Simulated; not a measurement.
# AlN: band edges against volume

How do the gap and the masses of AlN follow its volume? The cell was relaxed beforehand at this level; its volume lies 2.4 % under that of the starting entry.

Program: an electronic-structure code. Level of theory: DFT r2SCAN, scalar-relativistic, plane waves, PAW; PAW set soft_1. Results are calculated unless marked as measured.

## 1. The starting structure

Symmetry: Fm-3m, No. 225, cubic system. Conventional cell: a = 4.037 Å, b = 4.037 Å, c = 4.037 Å, α = 90.00°, β = 90.00°, γ = 90.00°. Al has 6 N at 2.02 Å nearest. Nearest to N lie 6 Al at 2.02 Å. Farther neighbours and most contacts between anions are not listed.

## 2. Tight relaxation

The runs that follow take small differences, which need a base closer to rest than an ordinary relaxation gives.

Input file input.yaml:

```yaml
crystal:
  lattice:
    - [0.0, 2.0182883827, 2.0182883827]
    - [2.0182883827, 0.0, 2.0182883827]
    - [2.0182883827, 2.0182883827, 0.0]
  atoms:
    - { symbol: Al, position: [0.5, 0.5, 0.5] }
    - { symbol: "N", position: [0.0, 0.0, 0.0] }
kpoints:
  mp_grid: { grid: [8, 8, 8] }
hamiltonian:
  xc: r2scan
  pseudopotentials: { kind: paw, paw: { folder: soft_1 } }
scf:
  occupations: { method: fixed }
output:
  forces: true
  stress: true
  eigenvalues: true
basis:
  ecutwfc: 600.0
relax:
  adjacent_minimum: "off"
  f_tol: 0.001
  max_steps: 60
  cell: { stress_tol: 0.01 }
```

On the command line:

```
$ dft run input.yaml --threads 4 --pin off --max-ram 9216MiB --backend cpu --events-out ev --progress --plain --runs-dir out
```

Numbers of over 12 decimals in the logs are rounded to 6 here.

The log of the run:

```text
Engine: dft, aarch64-unknown-linux-gnu
Pseudopotentials: kind: paw
Pseudopotential: Al, paw, valence charge 3, recommended cutoff 500 eV (meta_gga), soft_1/Al.paw
Pseudopotential: N, paw, valence charge 5, recommended cutoff 500 eV (meta_gga), soft_1/N.paw
Functional definition: r2SCAN
  parameter k0 = 0.174
  parameter k1 = 0.065
  parameter a1 = 4.9479
[...]
--- Relaxed structure (1 steps of the walk, 1 accepted, 1 SCFs on fresh bases) ---
  F+E_penalty+E_count = -928.15714929 eV   max|allowed force component| = 2.169e-30 eV/Å   (the final SCF, on the basis selected at the relaxed cell)
  cell:  # Å, volume = 16.4429 Å³
    - [0.0, 2.0182883827, 2.0182883827]
    - [2.0182883827, 0.0, 2.0182883827]
    - [2.0182883827, 2.0182883827, 0.0]
  atoms:
    - { symbol: Al, position: [0.500000, 0.500000, 0.500000] }
    - { symbol: N, position: [0.0, 0.0, 0.0] }
[key lines of the parts left out:]
SCF converged after 4 iterations
Free energy (F): -928.157149 eV
Fermi energy:    11.098577 eV
P = ⅓ Tr σ = -0.0099 GPa (-0.099 kbar)
```

It took 0.98 s on 4 threads of Arm Neoverse V1, shared host; peak memory 0.32 GiB; 3 s of CPU time.

Little changed from the start: no atom moved by 0.005 Å and no cell edge by 0.1 %.

This step gave:

| Property | Result |
| --- | --- |
| free energy | -928.1571 eV |
| pressure | -0.009908 GPa |
| energy per atom | -464.0786 eV |
| volume per atom | 8.221 Å³/atom |
| VBM k | 0, 0, 0 |
| CBM k | 0, -0.5, -0.5 |
| gap on the ground-state mesh | 5.524 eV |
| direct gap on the ground-state mesh | 6.535 eV |

## 3. Cell, V/V0 = 1

A single point: the atoms stay put, and the electrons are solved self-consistently.

The unstrained member of the series.

Edit input.yaml of step 2 so:

```diff
@@ -14,3 +14,3 @@
 scf:
-  occupations: { method: fixed }
+  occupations: { method: gaussian, width: 0.02 }
 output:
@@ -21,6 +21 @@
   ecutwfc: 600.0
-relax:
-  adjacent_minimum: "off"
-  f_tol: 0.001
-  max_steps: 60
-  cell: { stress_tol: 0.01 }
```

The log of the run:

```text
[...]
Crystal: 2 atoms, lattice volume = 16.443 Å³
Basis set: ecut = 600 eV, 537 PW (Γ), exchange–correlation on 96×96×96 points (64 copies of the dense FFT grid, shifted against one another)
Bands: 8, of which v1, the nominal top of the filled ones, is band 4 counted from 1 (3 counted from 0)
Symmetry: 48 space group operations
[...]
k-points: 29 of 512
[...]
Free energy (F): -928.157149 eV
[...]
Internal energy: -928.157149 eV  (E = F + TS)
E sigma→0 (E₀):  -928.157149 eV
Fermi energy:    13.860780 eV
[...]
--- Stress (GPa, compression-positive) ---
       -0.009773       0.000000      -0.000000
        0.000000      -0.009773       0.000000
       -0.000000      -0.000000      -0.009773
  P = ⅓ Tr σ = -0.0098 GPa (-0.098 kbar)
--- Band table (eV; the first three rows and the last of 29) ---
[...]
[key lines of the parts left out:]
SCF converged after 7 iterations
```

Wall time 0.58 s (4 threads); peak memory 0.31 GiB.

The pressure is -0.01 GPa.

The run ends at a pressure of -0.01 GPa.

## 4. Band edges, V/V0 = 1

The curvature is taken from levels at small steps around each extremum, in 13 directions and at two step lengths.

input.yaml, the sections that differ from step 3:

```yaml
scf:
  occupations: { method: gaussian, width: 0.01 }
  n_extra_bands: 8
output:
  eigenvalues: true
  eigenstates:
    kpoints:
      - [0.0, -0.5, -0.5]
      - [0.0, -0.497430235, -0.497430235]
      - [0.002569765, -0.5, -0.497430235]
      - [0.002569765, -0.497430235, -0.5]
      - [0.001817098, -0.498182902, -0.496365804]
      - [-0.001817098, -0.498182902, -0.5]
      - [0.001817098, -0.496365804, -0.498182902]
      - [-0.001817098, -0.5, -0.498182902]
      [... 98 more points cut here ...]
checkpoint:
  read: start.run
  write: ck
  compress: false
  write_wavefunctions: false
  write_every: 100000
# crystal, kpoints, hamiltonian, basis: as in step 3
```

The log of the run:

```text
[...]
Crystal: 2 atoms, lattice volume = 16.443 Å³
Basis set: ecut = 600 eV, 537 PW (Γ), exchange–correlation on 96×96×96 points (64 copies of the dense FFT grid, shifted against one another)
Bands: 12, of which v1, the nominal top of the filled ones, is band 4 counted from 1 (3 counted from 0)
Symmetry: 48 space group operations
[...]
k-points: 29 of 512
[...]
Fermi energy:    13.860764 eV
[...]
--- Band table (eV; the first three rows and the last of 29) ---
  k-point 0: bands = [-7.3332, 11.0986, 11.0986, 11.0986, 17.6335, 24.0189, 24.0189, 24.0189, ... 4 higher]
  k-point 1: bands = [-7.0085, 9.5737, 10.9003, 10.9003, 18.5081, 22.9704, 24.4830, 24.4830, ... 4 higher]
  k-point 2: bands = [-6.0897, 6.6484, 10.4687, 10.4687, 18.8240, 23.3016, 24.3565, 24.3565, ... 4 higher]
  k-point 28: bands = [-2.9649, 5.2584, 5.2584, 7.1419, 20.1979, 22.7978, 22.7978, 24.4659, ... 4 higher]
[key lines of the parts left out:]
SCF converged after 2 iterations
Free energy (F): -928.157149 eV
```

It took 0.82 s on 4 threads; peak memory 0.28 GiB.

Principal masses from central differences at 0.008 and 0.03 1/Å; none where several bands meet, where no mass tensor could be fitted or where the gap at the point is too small for a parabola. Band extrema:

```tsv
band	point	k1	k2	k3	valleys in the zone	degeneracy	E - E_VBM (eV)	direct gap there (eV)	m1 (m_e)	m2 (m_e)	m3 (m_e)	DOS mass of one valley (m_e)	conductivity mass (m_e)	non-parabolicity (1/eV)
conduction	X	0	-0.5	-0.5	3	1	5.524	8.429	0.346	0.346	0.598	0.415	0.403	-
valence	Γ	0	0	0	1	3	0	6.535	-	-	-	-	-	-
```

The gap is 5.524 eV. Spin–orbit coupling, left out, would remix the top valence bands.

## 5. Cell, V/V0 = 0.98

The volume is imposed; shape and ions relax where symmetry leaves them free.

The cell differs from the one that the last finished run ended in (a 2.854 → 2.835 Å, b 2.854 → 2.835 Å, c 2.854 → 2.835 Å).

input.yaml, the sections that differ from step 4:

```yaml
crystal:
  lattice:
    - [0.0, 2.0047424149, 2.0047424149]
    - [2.0047424149, 0.0, 2.0047424149]
    - [2.0047424149, 2.0047424149, 0.0]
  atoms:
    - { symbol: Al, position: [0.5, 0.5, 0.5] }
    - { symbol: "N", position: [0.0, 0.0, 0.0] }
scf:
  occupations: { method: gaussian, width: 0.02 }
output:
  forces: true
  stress: true
  eigenvalues: true
# kpoints, hamiltonian, basis: as in step 4
# checkpoint: removed
```

The log of the run:

```text
[...]
Crystal: 2 atoms, lattice volume = 16.114 Å³
Basis set: ecut = 600 eV, 537 PW (Γ), exchange–correlation on 96×96×96 points (64 copies of the dense FFT grid, shifted against one another)
Bands: 8, of which v1, the nominal top of the filled ones, is band 4 counted from 1 (3 counted from 0)
Symmetry: 48 space group operations
[...]
k-points: 29 of 512
[...]
Free energy (F): -928.151327 eV
[...]
Internal energy: -928.151327 eV  (E = F + TS)
E sigma→0 (E₀):  -928.151327 eV
Fermi energy:    14.253691 eV
[...]
--- Stress (GPa, compression-positive) ---
        5.790049       0.000000      -0.000000
        0.000000       5.790049       0.000000
        0.000000      -0.000000       5.790049
  P = ⅓ Tr σ = 5.7900 GPa (57.900 kbar)
--- Band table (eV; the first three rows and the last of 29) ---
[...]
[key lines of the parts left out:]
SCF converged after 7 iterations
```

Wall time 0.58 s (4 threads); peak memory 0.31 GiB.

The pressure is 5.79 GPa.

The run ends at a pressure of 5.79 GPa.

## 6. Band edges, V/V0 = 0.98

input.yaml, the sections that differ from step 5:

```yaml
scf:
  occupations: { method: gaussian, width: 0.01 }
  n_extra_bands: 8
output:
  eigenvalues: true
  eigenstates:
    kpoints:
      - [0.0, 0.5, 0.5]
      - [0.0, 0.502552517, 0.502552517]
      - [0.002552517, 0.5, 0.502552517]
      - [0.002552517, 0.502552517, 0.5]
      - [0.001804902, 0.501804902, 0.503609805]
      - [-0.001804902, 0.501804902, 0.5]
      - [0.001804902, 0.503609805, 0.501804902]
      - [-0.001804902, 0.5, 0.501804902]
      [... 98 more points cut here ...]
checkpoint:
  read: start.run
  write: ck
  compress: false
  write_wavefunctions: false
  write_every: 100000
# crystal, kpoints, hamiltonian, basis: as in step 5
```

The log of the run:

```text
[...]
Crystal: 2 atoms, lattice volume = 16.114 Å³
Basis set: ecut = 600 eV, 537 PW (Γ), exchange–correlation on 96×96×96 points (64 copies of the dense FFT grid, shifted against one another)
Bands: 12, of which v1, the nominal top of the filled ones, is band 4 counted from 1 (3 counted from 0)
Symmetry: 48 space group operations
[...]
k-points: 29 of 512
[...]
Fermi energy:    14.253666 eV
[...]
--- Band table (eV; the first three rows and the last of 29) ---
  k-point 0: bands = [-7.2307, 11.3878, 11.3878, 11.3878, 18.2288, 24.3759, 24.3759, 24.3759, ... 4 higher]
  k-point 1: bands = [-6.8996, 9.8554, 11.1824, 11.1824, 19.0818, 23.3375, 24.8577, 24.8577, ... 4 higher]
  k-point 2: bands = [-5.9613, 6.8892, 10.7360, 10.7360, 19.3008, 23.7803, 24.7958, 24.7958, ... 4 higher]
  k-point 28: bands = [-2.7473, 5.4345, 5.4345, 7.3754, 20.7147, 23.2014, 23.2014, 25.0162, ... 4 higher]
[key lines of the parts left out:]
SCF converged after 2 iterations
Free energy (F): -928.151327 eV
```

The job ended after 0.83 s (4 threads; peak memory 0.28 GiB).

Principal masses from central differences at 0.008 and 0.03 1/Å; none where several bands meet, where no mass tensor could be fitted or where the gap at the point is too small for a parabola. Band extrema:

```tsv
band	point	k1	k2	k3	valleys in the zone	degeneracy	E - E_VBM (eV)	direct gap there (eV)	m1 (m_e)	m2 (m_e)	m3 (m_e)	DOS mass of one valley (m_e)	conductivity mass (m_e)	non-parabolicity (1/eV)
conduction	X	0	0.5	0.5	3	1	5.732	8.69	0.344	0.344	0.574	0.408	0.397	-
valence	Γ	0	0	0	1	3	0	6.841	-	-	-	-	-	-
```

The gap is 5.732 eV, +207 meV against the first member of the series.

## 7. Cell, V/V0 = 1.02

The cell differs from the one that the last finished run ended in (a 2.835 → 2.873 Å, b 2.835 → 2.873 Å, c 2.835 → 2.873 Å).

input.yaml, the sections that differ from step 6:

```yaml
crystal:
  lattice:
    - [0.0, 2.0316549205, 2.0316549205]
    - [2.0316549205, 0.0, 2.0316549205]
    - [2.0316549205, 2.0316549205, 0.0]
  atoms:
    - { symbol: Al, position: [0.5, 0.5, 0.5] }
    - { symbol: "N", position: [0.0, 0.0, 0.0] }
scf:
  occupations: { method: gaussian, width: 0.02 }
output:
  forces: true
  stress: true
  eigenvalues: true
# kpoints, hamiltonian, basis: as in step 6
# checkpoint: removed
```

The log of the run:

```text
[...]
Crystal: 2 atoms, lattice volume = 16.772 Å³
Basis set: ecut = 600 eV, 537 PW (Γ), exchange–correlation on 96×96×96 points (64 copies of the dense FFT grid, shifted against one another)
Bands: 8, of which v1, the nominal top of the filled ones, is band 4 counted from 1 (3 counted from 0)
Symmetry: 48 space group operations
[...]
k-points: 29 of 512
[...]
Free energy (F): -928.151653 eV
[...]
Internal energy: -928.151653 eV  (E = F + TS)
E sigma→0 (E₀):  -928.151653 eV
Fermi energy:    13.482263 eV
[...]
--- Stress (GPa, compression-positive) ---
       -5.264614      -0.000000      -0.000000
        0.000000      -5.264614       0.000000
       -0.000000       0.000000      -5.264614
  P = ⅓ Tr σ = -5.2646 GPa (-52.646 kbar)
--- Band table (eV; the first three rows and the last of 29) ---
[...]
[key lines of the parts left out:]
SCF converged after 7 iterations
```

Elapsed: 0.58 s, on 4 threads; peak memory 0.31 GiB; 1.6 s of CPU time.

The pressure is -5.26 GPa.

The run ends at a pressure of -5.26 GPa.

## 8. Band edges, V/V0 = 1.02

input.yaml, the sections that differ from step 7:

```yaml
scf:
  occupations: { method: gaussian, width: 0.01 }
  n_extra_bands: 8
output:
  eigenvalues: true
  eigenstates:
    kpoints:
      - [0.0, 0.5, 0.5]
      - [0.0, 0.502586783, 0.502586783]
      - [0.002586783, 0.5, 0.502586783]
      - [0.002586783, 0.502586783, 0.5]
      - [0.001829132, 0.501829132, 0.503658264]
      - [-0.001829132, 0.501829132, 0.5]
      - [0.001829132, 0.503658264, 0.501829132]
      - [-0.001829132, 0.5, 0.501829132]
      [... 98 more points cut here ...]
checkpoint:
  read: start.run
  write: ck
  compress: false
  write_wavefunctions: false
  write_every: 100000
# crystal, kpoints, hamiltonian, basis: as in step 7
```

The log of the run:

```text
[...]
Crystal: 2 atoms, lattice volume = 16.772 Å³
Basis set: ecut = 600 eV, 537 PW (Γ), exchange–correlation on 96×96×96 points (64 copies of the dense FFT grid, shifted against one another)
Bands: 12, of which v1, the nominal top of the filled ones, is band 4 counted from 1 (3 counted from 0)
Symmetry: 48 space group operations
[...]
k-points: 29 of 512
[...]
Fermi energy:    13.482259 eV
[...]
--- Band table (eV; the first three rows and the last of 29) ---
  k-point 0: bands = [-7.4316, 10.8200, 10.8200, 10.8200, 17.0607, 23.6735, 23.6735, 23.6735, ... 4 higher]
  k-point 1: bands = [-7.1133, 9.3017, 10.6284, 10.6284, 17.9557, 22.6158, 24.1200, 24.1200, ... 4 higher]
  k-point 2: bands = [-6.2133, 6.4160, 10.2110, 10.2110, 18.3606, 22.8426, 23.9303, 23.9303, ... 4 higher]
  k-point 28: bands = [-3.1747, 5.0890, 5.0890, 6.9167, 19.6994, 22.4069, 22.4069, 23.9351, ... 4 higher]
[key lines of the parts left out:]
SCF converged after 2 iterations
Free energy (F): -928.151653 eV
```

The job ended after 0.83 s (4 threads; peak memory 0.29 GiB; 2.6 s of CPU time).

Principal masses from central differences at 0.008 and 0.03 1/Å; none where several bands meet, where no mass tensor could be fitted or where the gap at the point is too small for a parabola. Band extrema:

```tsv
band	point	k1	k2	k3	valleys in the zone	degeneracy	E - E_VBM (eV)	direct gap there (eV)	m1 (m_e)	m2 (m_e)	m3 (m_e)	DOS mass of one valley (m_e)	conductivity mass (m_e)	non-parabolicity (1/eV)
conduction	X	0	0.5	0.5	3	1	5.324	8.177	0.335	0.335	0.567	0.399	0.388	-
valence	Γ	0	0	0	1	3	0	6.241	-	-	-	-	-	-
```

The gap is 5.324 eV, -200 meV against the first member of the series.

## 9. Cell, V/V0 = 0.96

The cell differs from the one that the last finished run ended in (a 2.873 → 2.816 Å, b 2.873 → 2.816 Å, c 2.873 → 2.816 Å).

input.yaml, the sections that differ from step 8:

```yaml
crystal:
  lattice:
    - [0.0, 1.9910108716, 1.9910108716]
    - [1.9910108716, 0.0, 1.9910108716]
    - [1.9910108716, 1.9910108716, 0.0]
  atoms:
    - { symbol: Al, position: [0.5, 0.5, 0.5] }
    - { symbol: "N", position: [0.0, 0.0, 0.0] }
scf:
  occupations: { method: gaussian, width: 0.02 }
output:
  forces: true
  stress: true
  eigenvalues: true
# kpoints, hamiltonian, basis: as in step 8
# checkpoint: removed
```

The log of the run:

```text
[...]
Crystal: 2 atoms, lattice volume = 15.785 Å³
Basis set: ecut = 600 eV, 531 PW (Γ), exchange–correlation on 96×96×96 points (64 copies of the dense FFT grid, shifted against one another)
Bands: 8, of which v1, the nominal top of the filled ones, is band 4 counted from 1 (3 counted from 0)
Symmetry: 48 space group operations
[...]
k-points: 29 of 512
[...]
Free energy (F): -928.132969 eV
[...]
Internal energy: -928.132969 eV  (E = F + TS)
E sigma→0 (E₀):  -928.132969 eV
Fermi energy:    14.649356 eV
[...]
--- Stress (GPa, compression-positive) ---
       12.188763       0.000000      -0.000000
        0.000000      12.188763       0.000000
        0.000000       0.000000      12.188763
  P = ⅓ Tr σ = 12.1888 GPa (121.888 kbar)
--- Band table (eV; the first three rows and the last of 29) ---
[...]
[key lines of the parts left out:]
SCF converged after 7 iterations
```

Wall time 0.58 s (4 threads); peak memory 0.31 GiB.

The pressure is 12.19 GPa.

The run ends at a pressure of 12.19 GPa.

## 10. Band edges, V/V0 = 0.96

input.yaml, the sections that differ from step 9:

```yaml
scf:
  occupations: { method: gaussian, width: 0.01 }
  n_extra_bands: 8
output:
  eigenvalues: true
  eigenstates:
    kpoints:
      - [0.0, 0.5, 0.5]
      - [0.0, 0.502535034, 0.502535034]
      - [0.002535034, 0.5, 0.502535034]
      - [0.002535034, 0.502535034, 0.5]
      - [0.00179254, 0.50179254, 0.503585079]
      - [-0.00179254, 0.50179254, 0.5]
      - [0.00179254, 0.503585079, 0.50179254]
      - [-0.00179254, 0.5, 0.50179254]
      [... 98 more points cut here ...]
checkpoint:
  read: start.run
  write: ck
  compress: false
  write_wavefunctions: false
  write_every: 100000
# crystal, kpoints, hamiltonian, basis: as in step 9
```

The log of the run:

```text
[...]
Crystal: 2 atoms, lattice volume = 15.785 Å³
Basis set: ecut = 600 eV, 531 PW (Γ), exchange–correlation on 96×96×96 points (64 copies of the dense FFT grid, shifted against one another)
Bands: 12, of which v1, the nominal top of the filled ones, is band 4 counted from 1 (3 counted from 0)
Symmetry: 48 space group operations
[...]
k-points: 29 of 512
[...]
Fermi energy:    14.649326 eV
[...]
--- Band table (eV; the first three rows and the last of 29) ---
  k-point 0: bands = [-7.1238, 11.6884, 11.6884, 11.6884, 18.8480, 24.7450, 24.7450, 24.7450, ... 4 higher]
  k-point 1: bands = [-6.7861, 10.1475, 11.4755, 11.4755, 19.6779, 23.7180, 25.2447, 25.2447, ... 4 higher]
  k-point 2: bands = [-5.8278, 7.1391, 11.0135, 11.0135, 19.7912, 24.2802, 25.2490, 25.2490, ... 4 higher]
  k-point 28: bands = [-2.5212, 5.6177, 5.6177, 7.6178, 21.2510, 23.6183, 23.6183, 25.5873, ... 4 higher]
[key lines of the parts left out:]
SCF converged after 2 iterations
Free energy (F): -928.132969 eV
```

Wall time 0.83 s (4 threads); peak memory 0.28 GiB; 2.6 s of CPU time.

Principal masses from central differences at 0.008 and 0.03 1/Å; none where several bands meet, where no mass tensor could be fitted or where the gap at the point is too small for a parabola. Band extrema:

```tsv
band	point	k1	k2	k3	valleys in the zone	degeneracy	E - E_VBM (eV)	direct gap there (eV)	m1 (m_e)	m2 (m_e)	m3 (m_e)	DOS mass of one valley (m_e)	conductivity mass (m_e)	non-parabolicity (1/eV)
conduction	X	0	0.5	0.5	3	1	5.922	8.936	0.252	0.252	1.01	0.4	0.336	-
valence	Γ	0	0	0	1	3	0	7.16	-	-	-	-	-	-
```

The gap is 5.922 eV, +397 meV against the first member of the series.

(Continued in part 2 of 3.)

[Launcher and loader lines and one remark on files are left out of these logs.]

[Logs are printed without paths, hosts, clocks, repeated set-up lines and the standing remarks that a program may print on its own settings, such as how far it seeks lower states.]

[Hosts, paths, dates, database ids (printed as entryN), source tags and the programs' standing remarks are cut or masked in the printed files.]
